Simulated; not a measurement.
## One crystal, many levels of theory: MgI2 (layers cut from the bulk crystal)

Aim: the gap of MgI2 (layers cut from the bulk crystal) at several levels of theory on one structure, with the time that each takes.

Program: an electronic-structure code. Level of theory: density functionals, hybrids and G0W0, plane waves, PAW. Results are calculated unless marked as measured.

## Step 1: The starting structure

The cell holds 9 atoms: 6 I and 3 Mg. Its edges and angles: a = 4.128 Å, b = 4.128 Å, c = 57.300 Å, α = 90.0°, β = 90.0°, γ = 120.0°. It derives from MgI2. Regions: layer 1, 3 atoms (2 I and 1 Mg); layer 2, 3 atoms (2 I and 1 Mg); layer 3, 3 atoms (2 I and 1 Mg). Vacuum lies along c.

The structure was relaxed with PBE-D3(BJ). At the settings of the band run the largest force is still 0.10 eV/Å. The runs that relaxed it are not among those shown. Spin-orbit coupling is left out unless a step names it. The Coulomb interaction is cut off across the vacuum.

## Step 2: PBE on the 6×6×1 mesh

Levels along a band path, at the cheap level, show where the edges lie and whether the meshes to come will hold them.

This step: DFT, PBE, plane waves, PAW; PAW set soft_1.

The input, input.yaml:

```yaml
crystal:
  lattice:
    - [4.128293929, 0.0, 0.0]
    - [-2.0641469645, 3.5752074168, 0.0]
    - [0.0, 0.0, 57.3]
  atoms:
    - { symbol: I, position: [0.6666666667, 0.3333333333, 0.3513382712] }
    - { symbol: Mg, position: [0.0, 0.0, 0.3806744488] }
    - { symbol: I, position: [0.3333333333, 0.6666666667, 0.4099467153] }
    - { symbol: I, position: [0.6666666667, 0.3333333333, 0.470761918] }
    - { symbol: Mg, position: [0.0, 0.0, 0.5] }
    - { symbol: I, position: [0.3333333333, 0.6666666667, 0.529238082] }
    - { symbol: I, position: [0.6666666667, 0.3333333333, 0.5900532847] }
    - { symbol: Mg, position: [0.0, 0.0, 0.6193255512] }
    - { symbol: I, position: [0.3333333333, 0.6666666667, 0.6486617288] }
  periodic: [true, true, false]
kpoints:
  mp_grid: { grid: [6, 6, 1] }
  band_path:
    path:
      - [0, 0, 0]
      - [0.5, 0, 0]
      - [0.3333333333333, 0.3333333333333, 0]
      - [0, 0, 0]
    npoints: 10
hamiltonian:
  xc: pbe
  pseudopotentials: { kind: paw, paw: { folder: soft_1 } }
scf:
  occupations: { method: fermi_dirac, width: 0.02 }
  n_extra_bands: 7
output:
  eigenvalues: true
  forces: true
  stress: true
  write_density: true
  write_potential: true
  elf: true
  volumetric_format: npy
```

Run with:

```
$ dft run input.yaml --threads 3 --pin off --max-ram 92160MiB --backend cuda --events-out ev --progress --plain --runs-dir out --devices 1 --max-vram 13GiB
```

Numbers of over 12 decimals in the logs are rounded to 6 here.

Output:

```text
scf.n_extra_bands = 7 over 66 filled bands (N_el = 132.0): the run solves 73 bands
GPUs: using 1 of 1 available (devices: 1).
Engine: dft, x86_64-unknown-linux-gnu
Pseudopotentials: kind: paw
Pseudopotential: I, paw, valence charge 17, recommended cutoff 420 eV (normal), soft_1/I.paw
Pseudopotential: Mg, paw, valence charge 10, recommended cutoff 420 eV (normal), soft_1/Mg.paw
Functional definition: PBE
  parameter kappa = 0.804
  parameter beta = 0.066725
  exchange = pbe_x(kappa = kappa, mu = beta*pi^2/3)
  correlation = pbe_c(beta = beta)
device memory: the entry about to start is reckoned to put 7.0 GiB on a device that reports 44.0 GiB free (of which the cap on the GPU budget leaves the run 13.0 GiB)
GPU FFT provider: cuFFT
GPU libraries: cuBLAS 13.8.2, cuFFT 12.4.0, cuSOLVER 12.3.4
Crystal: 9 atoms, lattice volume = 845.720 Å³
Basis set: ecut = 420 eV, 16331 PW (Γ), exchange–correlation on 60×60×768 points (8 copies of the dense FFT grid, shifted against one another)
Bands: 73, of which v1, the nominal top of the filled ones, is band 66 counted from 1 (65 counted from 0)
Symmetry: 12 space group operations
Space group: P-3m1 (ITA 164), of the structure as read, at distance tolerance 9.5e-5 Å
k-points: 7 of 36
Non-local potential: I, projectors of the file, l = 0: 2, l = 1: 2, l = 2: 2, l = 3: 1
Non-local potential: Mg, projectors of the file, l = 0: 3, l = 1: 2, l = 2: 1
PAW form: soft (Blöchl's): semilocal exchange-correlation on the pseudo side does not see the compensation charge
PAW one-centre angular grid: I, 590 points (default); XC on 64 Gauss nodes
PAW one-centre angular grid: Mg, 110 points (default); XC on 64 Gauss nodes
Initial density: superposition of atomic densities (neutral atoms: chi_scale 0, normalization atom)
Initial wavefunctions: pseudopotential atomic-orbital guess
GPU buffer pool allocated for 345600 grid points (all kernels)
GPU transforms: local potential and band sums: pruned to the plane-wave sphere, on 27×27×384
Functional: x = pbe(κ = 0.804, μ = 0.219515), c = pbe(β = 0.066725)
iter 1 solved again at ethr=1.25e-3 eV; its pass at ethr=3.10e-3 eV (dr2=1.65e0 eV) is discarded
SCF iter   1: F=—  HF=-50859.331985 eV  |F-HF|=—  |Δ(HF+E_count)|=         —  Δρ=9.95e-3  dr2=1.59e0  ethr=1.25e-3  ⟨swp⟩=2.0  Hψ=3842  notcnv=0
preconditioner: auto → Resta (q_TF=auto, 2.002 Å⁻¹)  ε∞=1.9  [insulator: Δε(μ)=3.916 eV  Ē_g=9.451 eV  σ=0.020 eV  W_gap=1.00  n_scr=138 (ndim 8)  ℏωp=8.8 eV  f_vac=0.639  D(μ)=0.00/eV (n_scr^D=0)  ε∞_Penn≈1.9  vacuum switching on, ρ_ref=6.5e-3 e/Å³]
SCF iter   2: F=—  HF=-50858.990582 eV  |F-HF|=—  |Δ(HF+E_count)|=   3.41e-1  Δρ=4.98e-3  dr2=2.72e-1  ethr=1.21e-3  ⟨swp⟩=3.6  Hψ=762  notcnv=0
SCF iter   3: F=—  HF=-50858.961739 eV  |F-HF|=—  |Δ(HF+E_count)|=   2.88e-2  Δρ=1.52e-3  dr2=3.54e-2  ethr=2.06e-4  ⟨swp⟩=4.6  Hψ=918  notcnv=0
SCF iter   4: F=—  HF=-50858.959124 eV  |F-HF|=—  |Δ(HF+E_count)|=   2.62e-3  Δρ=4.43e-4  dr2=1.88e-3  ethr=2.68e-5  ⟨swp⟩=4.6  Hψ=941  notcnv=0  defer=1
SCF iter   5: F=—  HF=-50858.959151 eV  |F-HF|=—  |Δ(HF+E_count)|=   2.77e-5  Δρ=1.14e-4  dr2=1.09e-4  ethr=1.43e-6  ⟨swp⟩=3.0  Hψ=886  notcnv=0  defer=1
SCF iter   6: F=—  HF=-50858.959195 eV  |F-HF|=—  |Δ(HF+E_count)|=   4.37e-5  Δρ=3.94e-5  dr2=6.38e-5  ethr=8.24e-8  ⟨swp⟩=2.9  Hψ=1059  notcnv=0  defer=1
SCF iter   7: F=—  HF=-50858.960004 eV  |F-HF|=—  |Δ(HF+E_count)|=   8.09e-4  Δρ=1.61e-5  dr2=5.59e-6  ethr=4.84e-8  ⟨swp⟩=2.9  Hψ=712  notcnv=0  defer=1
SCF iter   8: F=—  HF=-50858.960004 eV  |F-HF|=—  |Δ(HF+E_count)|=   2.72e-7  Δρ=3.64e-6  dr2=1.52e-7  ethr=4.23e-9  ⟨swp⟩=3.0  Hψ=807  notcnv=0  defer=1
SCF iter   9: F=-50858.960005 eV  HF=-50858.960004 eV  |F-HF|=8.32e-9  |Δ(HF+E_count)|=   1.62e-7  Δρ=1.32e-6  dr2=3.32e-8  ethr=7.58e-11  ⟨swp⟩=21.0  Hψ=5425  notcnv=0
SCF 1 converged in 9 iterations: F = -50858.960005 eV  dr2 = 3.32e-8
[...]
device memory: the entry about to start is reckoned to put 5.1 GiB on a device that reports 43.9 GiB free (of which the cap on the GPU budget leaves the run 13.0 GiB)
NSCF: frozen V_eff on 31 k-points
SCF converged after 9 iterations
Free energy (F): -50858.960005 eV
Harris-Foulkes:  -50858.960004 eV  (|F-HF|=8.32e-9)
Internal energy: -50858.960005 eV  (E = F + TS)
E sigma→0 (E₀):  -50858.960005 eV
Fermi energy:    -4.535264 eV
--- Per-component energies (eV) ---
  E_band       = -4849.851378
  E_kinetic    = 1168.623717
  E_local      = -834654.774188  (includes V_loc(G=0)·N_el)
  E_nonlocal   = 1280.758140
  E_hartree    = 415120.091645
  E_xc         = -728.256643
  E_vxc        = -770.598742  (∫ρ·V_xc dr)
  E_paw        = -29611.630452  (= ΣΔE_a)
  E_vpaw       = -2114.075982  (= ΣTr[D̂ρ^β])
  E_aug_tail   = -0.015416  (compensation charges beyond the density's cutoff)
  E_ewald      = 396566.243193
  E_smearing   = -0.000000  (= −TS)
  E_closure    = -0.000000  (closes the sum)
  Σ components = -50858.960005   (vs F -50858.960005, Δ=0.00e0)
--- Forces (eV/Å), atoms counted from 1 ---
  atom   1  I     -0.00000000    -0.00000000    -0.09955297
  atom   2  Mg    -0.00000000     0.00000000    -0.02662510
  atom   3  I      0.00000000     0.00000000    -0.00917164
  atom   4  I     -0.00000000    -0.00000000    -0.00475433
  atom   5  Mg     0.00000000     0.00000000     0.00000000
  atom   6  I     -0.00000000     0.00000000     0.00475433
  atom   7  I      0.00000000    -0.00000000     0.00917164
  atom   8  Mg     0.00000000    -0.00000000     0.02662510
  atom   9  I     -0.00000000     0.00000000     0.09955297
  max |Σ_I F_I| component: 2.76e-17 eV/Å
--- 2D stress c σ (N/m, compression-positive) ---
        3.013096       0.000000       0.000000
        0.000000       3.013096       0.000000
        0.000000       0.000000       0.000000
  P = ½ c Tr σ = 3.0131 N/m
--- Band table (eV; the first three rows and the last of 7) ---
  k-point 0: bands = [... 62 lower, -6.3511, -6.3511, -6.3258, -6.3258, -2.4256, -2.1173, -1.7203 (-1.7203°), -1.4351 (-1.4351°), ... 3 higher]
  k-point 1: bands = [... 62 lower, -6.5178, -6.4944, -6.4440, -6.3965, -1.6591 (-1.6591°), -1.5784 (-1.5784°), -1.4604 (-1.4604°), -0.8462 (-0.8462°), ... 3 higher]
  k-point 2: bands = [... 62 lower, -6.7963, -6.7903, -6.6987, -6.6285, -2.4001, -2.2435, -2.1373, -1.1020, ... 3 higher]
  k-point 6: bands = [... 62 lower, -7.1677, -7.1677, -6.9282, -6.9282, -2.2837, -1.9578, -1.5968, -0.3846, ... 3 higher]
  ° read free of the cell's end (the report's vacuum.weakly_bound_levels)
```

Run time: 11 s. Hardware: 1 × NVIDIA H100 80GB HBM3 (shared by 6 runs) with 3 threads of AMD EPYC 7R13 (Zen 3), shared host; peak memory 1.3 GiB; 21 s of CPU time.

Numbers from this step:

```yaml
filled_bands: 66
gap: 3.589 eV
valence_top_at: Γ
conduction_bottom_at: M
least_direct_gap: 3.900 eV
cell_height: 57.30 Å
thickness_between_outer_atoms: 17.04 Å
ionisation_potential_top_face: 6.326 eV
electron_affinity_top_face: 2.737 eV
```

The gap is indirect, with the least direct gap 0.31 eV higher.

## Step 3: PBE+SOC on the 6×6×1 mesh

The many-body steps leave out spin-orbit coupling, so its effect is taken from a two-component run, with twice the bands.

This step: DFT, PBE with spin-orbit coupling, plane waves, PAW; PAW set soft_1.

input.yaml: that of step 2 with these lines changed.

```diff
@@ -19,14 +19,13 @@
   band_path:
-    path:
-      - [0, 0, 0]
-      - [0.5, 0, 0]
-      - [0.3333333333333, 0.3333333333333, 0]
-      - [0, 0, 0]
-    npoints: 10
+    path: [[0.0, 0.0, 0.0], [0.5, 0.0, 0.0], [0.3333333333, 0.3333333333, 0.0]]
+    npoints: 1
 hamiltonian:
   xc: pbe
-  pseudopotentials: { kind: paw, paw: { folder: soft_1 } }
+  pseudopotentials: { kind: paw_fr, paw: { folder: soft_1 } }
 scf:
-  occupations: { method: fermi_dirac, width: 0.02 }
-  n_extra_bands: 7
+  occupations: { method: fixed }
+  n_extra_bands: 14
+magnetization:
+  noncollinear: true
+  spin_orbit: true
 output:
@@ -35,5 +34 @@
   stress: true
-  write_density: true
-  write_potential: true
-  elf: true
-  volumetric_format: npy
```

Output:

```text
[...]
GPUs: using 1 of 1 available (devices: 1).
[...]
non-collinear run that drives no moment, with spin-orbit: no starting moment large enough to seed its density (crystal.atoms[].spin), no starting occupations that ask for one, no magnetisation constraint and no magnetic field, so the semilocal B_xc is pinned to zero
[...]
GPU FFT provider: cuFFT
GPU libraries: cuBLAS 13.8.2, cuFFT 12.4.0, cuSOLVER 12.3.4
Crystal: 9 atoms, lattice volume = 845.720 Å³
Basis set: ecut = 420 eV, 16331 PW (Γ), exchange–correlation on 60×60×768 points (8 copies of the dense FFT grid, shifted against one another)
Bands: 146, of which v1, the nominal top of the filled ones, is band 132 counted from 1 (131 counted from 0)
Symmetry: 12 space group operations + 12 with time reversal
[...]
k-points: 7 of 36
[...]
atom   7  I     -0.00000000    -0.00000000    -0.00242035
  atom   8  Mg     0.00000000    -0.00000000     0.02662789
  atom   9  I      0.00000000     0.00000000     0.11113693
  max |Σ_I F_I| component: 1.16e-17 eV/Å
--- 2D stress c σ (N/m, compression-positive) ---
        3.154050       0.000000       0.000000
        0.000000       3.154050       0.000000
        0.000000       0.000000       0.000000
  P = ½ c Tr σ = 3.1541 N/m
--- Band table (eV; the first three rows and the last of 7) ---
  k-point 0: bands = [... 128 lower, -5.9863, -5.9863, -5.9599, -5.9599, -2.4128, -2.4128, -2.1037, -2.1037, ... 10 higher]
  k-point 1: bands = [... 128 lower, -6.2447, -6.2447, -6.1051, -6.1051, -1.6485 (-1.6485°), -1.6485 (-1.6485°), -1.5687 (-1.5687°), -1.5687 (-1.5687°), ... 10 higher]
  k-point 2: bands = [... 128 lower, -6.4695, -6.4695, -6.3805, -6.3805, -2.3902, -2.3902, -2.2336, -2.2336, ... 10 higher]
  k-point 6: bands = [... 128 lower, -6.9812, -6.9812, -6.7910, -6.7910, -2.2806, -2.2806, -1.9561, -1.9561, ... 10 higher]
  ° read free of the cell's end (the report's vacuum.weakly_bound_levels)
[key lines of the parts left out:]
SCF converged after 9 iterations
Magnetization: |M| = 0.0000 μB,  M = (+0.0000, +0.0000, +0.0000) μB
Free energy (F): -50877.294019 eV
Fermi energy:    -5.959880 eV
```

It took 12 s on 1 × NVIDIA H100 80GB HBM3 (shared by 6 runs) with 3 threads; peak memory 1.4 GiB.

Numbers from this step:

| Item | Value |
| --- | --- |
| gap | 3.234 eV |
| valence top at | Γ |
| conduction bottom at | M |
| least direct gap | 3.547 eV |
| cell height | 57.30 Å |
| thickness between outer atoms | 17.04 Å |
| ionisation potential (top face) | 5.960 eV |
| electron affinity (top face) | 2.726 eV |

The gap stands −0.36 eV against PBE.

## Step 4: HSE06 on the 6×6×1 mesh

The screened hybrid is the usual rung above semilocal functionals: a quarter of exact exchange, cut off beyond a few ångström.

This step: DFT, HSE06, plane waves, PAW; PAW set soft_1.

input.yaml: that of step 3 with these lines changed.

```diff
@@ -22,13 +22,8 @@
 hamiltonian:
-  xc: pbe
-  pseudopotentials: { kind: paw_fr, paw: { folder: soft_1 } }
+  xc: hse06
+  pseudopotentials: { kind: paw, paw: { folder: soft_1 } }
 scf:
   occupations: { method: fixed }
-  n_extra_bands: 14
-magnetization:
-  noncollinear: true
-  spin_orbit: true
+  n_extra_bands: 7
 output:
   eigenvalues: true
-  forces: true
-  stress: true
```

Output:

```text
[...]
GPUs: using 1 of 1 available (devices: 1).
[...]
davidson cushion auto → on  (no smearing: the cushion is to keep the highest requested band from converging to the state above it; pin scf.eigensolver.cushion to override)
[...]
GPU FFT provider: cuFFT
GPU libraries: cuBLAS 13.8.2, cuFFT 12.4.0, cuSOLVER 12.3.4
Crystal: 9 atoms, lattice volume = 845.720 Å³
Basis set: ecut = 420 eV, 16331 PW (Γ)
[...]
k-point 0: bands = [... 62 lower, -7.0163, -7.0163, -6.9879, -6.9879, -2.0616, -1.7567, -1.3433, -1.1258, ... 3 higher]
  k-point 1: bands = [... 62 lower, -7.1937, -7.1733, -7.1160, -7.0642, -1.2774, -1.2000, -1.0767, -0.5327, ... 3 higher]
  k-point 2: bands = [... 62 lower, -7.4940, -7.4906, -7.3908, -7.3148, -2.0862, -1.9271, -1.8210, -0.8211, ... 3 higher]
  k-point 6: bands = [... 62 lower, -7.8979, -7.8979, -7.6426, -7.6426, -1.9790, -1.6237, -1.2233, -0.0483, ... 3 higher]
  the weakly bound empty levels are not read free of the cell's end (exact_exchange)
[key lines of the parts left out:]
Free energy (F): -50888.688082 eV
Fermi energy:    -6.987898 eV
```

It took 69 s on 1 × NVIDIA H100 80GB HBM3 (shared by 6 runs) with 3 threads; peak memory 2.7 GiB.

This step gave:

```
gap                             : 4.547 eV
valence top at                  : Γ
conduction bottom at            : M
least direct gap                : 4.926 eV
ionisation potential (top face) : 6.988 eV
electron affinity (top face)    : 2.441 eV
```

The gap stands +0.96 eV against PBE.

## Step 5: G0W0@PBE, 6×6×1 mesh, 1006 empty bands, screening to 65 eV, PAW set soft_1 files

G0W0 replaces the xc potential by the self-energy, built once from these orbitals. Only a window of levels is corrected, while the sums run over the empty bands that the input names. This step takes PAW set soft_1 files.

This step: G0W0 on PBE, plane waves, PAW; PAW set soft_1.

input.yaml: that of step 4 with these lines changed.

```diff
@@ -18,7 +18,4 @@
   mp_grid: { grid: [6, 6, 1] }
-  band_path:
-    path: [[0.0, 0.0, 0.0], [0.5, 0.0, 0.0], [0.3333333333, 0.3333333333, 0.0]]
-    npoints: 1
 hamiltonian:
-  xc: hse06
+  xc: pbe
   pseudopotentials: { kind: paw, paw: { folder: soft_1 } }
@@ -26,4 +23,8 @@
   occupations: { method: fixed }
-  n_extra_bands: 7
-output:
-  eigenvalues: true
+  convergence: { dr2_threshold: 1.0e-10 }
+gw:
+  n_empty_bands: 1006
+  ecut_chi: 65.0
+  qp_bands: [v3, c3]
+  qp_kpoints: band_edges
+  screening: { model: contour_deformation }
```

Output:

```text
GPUs: using 1 of 1 available (devices: 1).
[...]
GPU FFT provider: cuFFT
GPU libraries: cuBLAS 13.8.2, cuFFT 12.4.0, cuSOLVER 12.3.4
Crystal: 9 atoms, lattice volume = 845.720 Å³
Basis set: ecut = 420 eV, 16331 PW (Γ)
Bands: 80, of which v1, the nominal top of the filled ones, is band 66 counted from 1 (65 counted from 0)
[... 1 set-up line as in the run before ...]
[...]
k-points: 7 of 36
[...]
1    65     -6.4439   -17.6760     1.6776   -14.9388  0.7947    -7.5189    -7.5035  root
[...]
6    66     -6.9282   -17.2993     1.8470   -14.3564  0.7902    -8.0419    -8.0241  root
     6    67     -2.2837    -6.4362    -3.2739   -10.4408  0.8155    -1.5471    -1.5530  root
     6    68     -1.9577    -6.8364    -3.3219   -11.0032  0.8117    -1.1042    -1.1129  root
     6    69     -1.5968    -7.4557    -3.4852   -11.8530  0.8062    -0.6739    -0.6847  root
[key lines of the parts left out:]
SCF converged after 12 iterations
Free energy (F): -50858.960078 eV
Fermi energy:    -6.325795 eV
```

Elapsed: 87 s, on 1 × NVIDIA H100 80GB HBM3 (shared by 6 runs) with 3 threads; peak memory 4.8 GiB.

This step gave:

```yaml
bands_summed: 1072
plane_waves_in_the_screening_matrix: 1029
g0w0_gap_on_the_mesh: 5.341 eV
k_of_the_valence_top: 0, 0, 0
k_of_the_conduction_bottom: 0, -0.5, 0
starting_gap_on_the_mesh: 3.589 eV
least_direct_g0w0_gap_on_the_computed_points: 5.687 eV
```

The gap on the mesh goes from 3.59 eV to 5.34 eV, a correction of +1.75 eV. Between the two edge states, bare exchange in place of the xc potential would open the gap by 6.66 eV, and correlation takes back 4.91 eV.

## Step 6: All levels together

Times are wall times on 1 × NVIDIA H100 80GB HBM3 (shared by 6 runs) with 3 threads of AMD EPYC 7R13 (Zen 3), shared host, good to a factor of about two. G0W0 rows are gaps on the mesh, lowered by the amount that the mesh misses the start's edges, a rough step that assumes the same correction there, and left as they are where G0W0 moved an edge. Each GW time includes its own self-consistent start, and the row with a band path holds that path's cost.

```tsv
level	mesh	empty bands, cutoff	gap (eV)	least direct gap (eV)	time
PBE	6×6×1	-	3.59	3.90	11 s
PBE+SOC	6×6×1	-	3.23	3.55	12 s
HSE06	6×6×1	-	4.55	4.93	69 s
G0W0@PBE	6×6×1	1006, 65 eV	5.34	-	87 s
```

## Step 7: Outcome

```yaml
pbe: 3.59 eV
pbe_soc: 3.23 eV
hse06: 4.55 eV
g0w0_pbe: 5.34 eV (1072 bands)
how_g0w0_is_read: gap on the mesh, lowered by the amount that the mesh misses the start's edges, a rough step that assumes the same correction there
known_limits: not at the basis limit; coarse mesh for a sheet; no spin-orbit coupling
```

No functional comes within 0.25 eV of G0W0@PBE. Of the functionals, HSE06 lies nearest G0W0@PBE (−0.79 eV). Spin-orbit coupling changes the PBE gap by −0.36 eV; only rows marked SOC hold it. Bands and cutoff are finite, so the gap is not at the basis limit. The miss can reach some tenths of an eV and take either sign; the mesh is an error of its own. The mesh in the plane is coarse for a sheet; gap and any exciton binding can still move on denser ones.

[Paths, hosts, dates, memory and timing lines, banners, echoed tables and standing remarks are left out of the program output.]

[Logs are printed without paths, hosts, clocks, repeated set-up lines and the standing remarks that a program may print on its own settings, such as how far it seeks lower states.]

[Runs of the session that timed out or met a known fault of the program may be left out.]

[Cells called generated may have been cut or substituted from an entry of the Crystallography Open Database or the Materials Project.]

[Hosts, paths, dates, database ids (printed as entryN), source tags and the programs' standing remarks are cut or masked in the printed files.]
